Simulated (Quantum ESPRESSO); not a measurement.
Computed results, one entry a study.

```
Ge K-edge XANES of GeSe2 (I-4)
1.0
    -2.75365    2.75365    4.96870
     2.75365   -2.75365    4.96870
     2.75365    2.75365   -4.96870
Se Ge
4 2
Direct
  0.63800 0.61180 0.50620
  0.86820 0.36200 0.97380
  0.10560 0.13180 0.49380
  0.38820 0.89440 0.02620
  0.25000 0.75000 0.50000
  0.50000 0.50000 0.00000
# method: X-ray absorption near-edge structure, plane-wave PAW PBE, one-electron final states by a Lanczos continued fraction (and 2 further levels or steps)
# program: Quantum ESPRESSO 7.5
# settings of one run: absorber element Ge, edge K, core hole FCH, operator dipole, 4×4×4 k-mesh, broadening Lorentzian half width 0.4 eV, core width tabulated 1.96 eV, cutoff 40 Ry, hole distance 5.507 Å
# notes: With each curve scaled to its own mean, the area from −2 to 6 eV with the hole is 9.4 against 8.2, and the centre of weight from −1 to 20 eV moves by -0.6 eV (first and strongest maxima below 20 eV: 3.3 eV (1.88) and 8.3 eV (0.98) without the hole, 2.9 eV (2.41) and 9.5 eV (0.88) with it); the shape changes all the same, by 16 % r.m.s. The holes are only 5.5 Å apart, so the shape is probably not converged with cell size; no larger cell was run here. The structure is a published determination, not relaxed.
# absorber and edge: Ge K, atom 5 of the ground-state input (counted from 1)
# surroundings: 4 Se at 2.38 Å (distorted tetrahedral, site symmetry -4)
# highest intensity below 24 eV: 2.9 eV above the zero, height 2.41
```

Wall times in the study that this comes from, which may hold more runs than are used here (PBE, GeSe2, 6 atoms), on shared hosts:

| program | run | k-mesh | cutoff | core hole | hardware | runs | wall time |
| --- | --- | --- | --- | --- | --- | --- | --- |
| Quantum ESPRESSO's pw.x | SCF | 7×7×7 | 40 Ry | – | 4 MPI ranks of Arm Neoverse V1 | 1 | 26 s |
| Quantum ESPRESSO's xspectra.x | absorption spectrum | 5×5×5 | 40 Ry | – | 4 MPI ranks of Arm Neoverse V1 | 2 | 1.7 to 1.8 min each |
| Quantum ESPRESSO's pw.x | SCF | 4×4×4 | 40 Ry | – | 4 MPI ranks of Arm Neoverse V1 | 1 | 8.2 s |
| Quantum ESPRESSO's ld1.x | pseudopotential | – | – | FCH | 1 thread of Arm Neoverse V1 | 1 | 0.71 s |
| Quantum ESPRESSO's pw.x | SCF | 4×4×4 | 40 Ry | FCH | 4 MPI ranks of Arm Neoverse V1 | 2 | 8.3 s each |
| Quantum ESPRESSO's xspectra.x | absorption spectrum | 4×4×4 | 40 Ry | FCH | 4 MPI ranks of Arm Neoverse V1 | 2 | 42 to 43 s each |
| Quantum ESPRESSO's pw.x | SCF | 4×4×4 | 40 Ry | XCH | 4 MPI ranks of Arm Neoverse V1 | 1 | 8.5 s |
| Quantum ESPRESSO's xspectra.x | absorption spectrum | 4×4×4 | 40 Ry | XCH | 4 MPI ranks of Arm Neoverse V1 | 1 | 42 s |

Each time is that of one step. Some steps read the files of earlier runs, which need not all be listed here.

[Logs are printed without paths, hosts, clocks, repeated set-up lines and the standing remarks that a program may print on its own settings, such as how far it seeks lower states.]

[Hosts, paths, dates, database ids (printed as entryN), source tags and the programs' standing remarks are cut or masked in the printed files.]

[Lists of maxima count a maximum above −3 eV only where it reaches 4 % of the highest in the window and stands out from its surroundings by 2 % of it (1.5 % where it reaches 55 %); shoulders and weaker maxima are passed over, and of the rest the first, up to two pre-edge ones and the few strongest are named.]
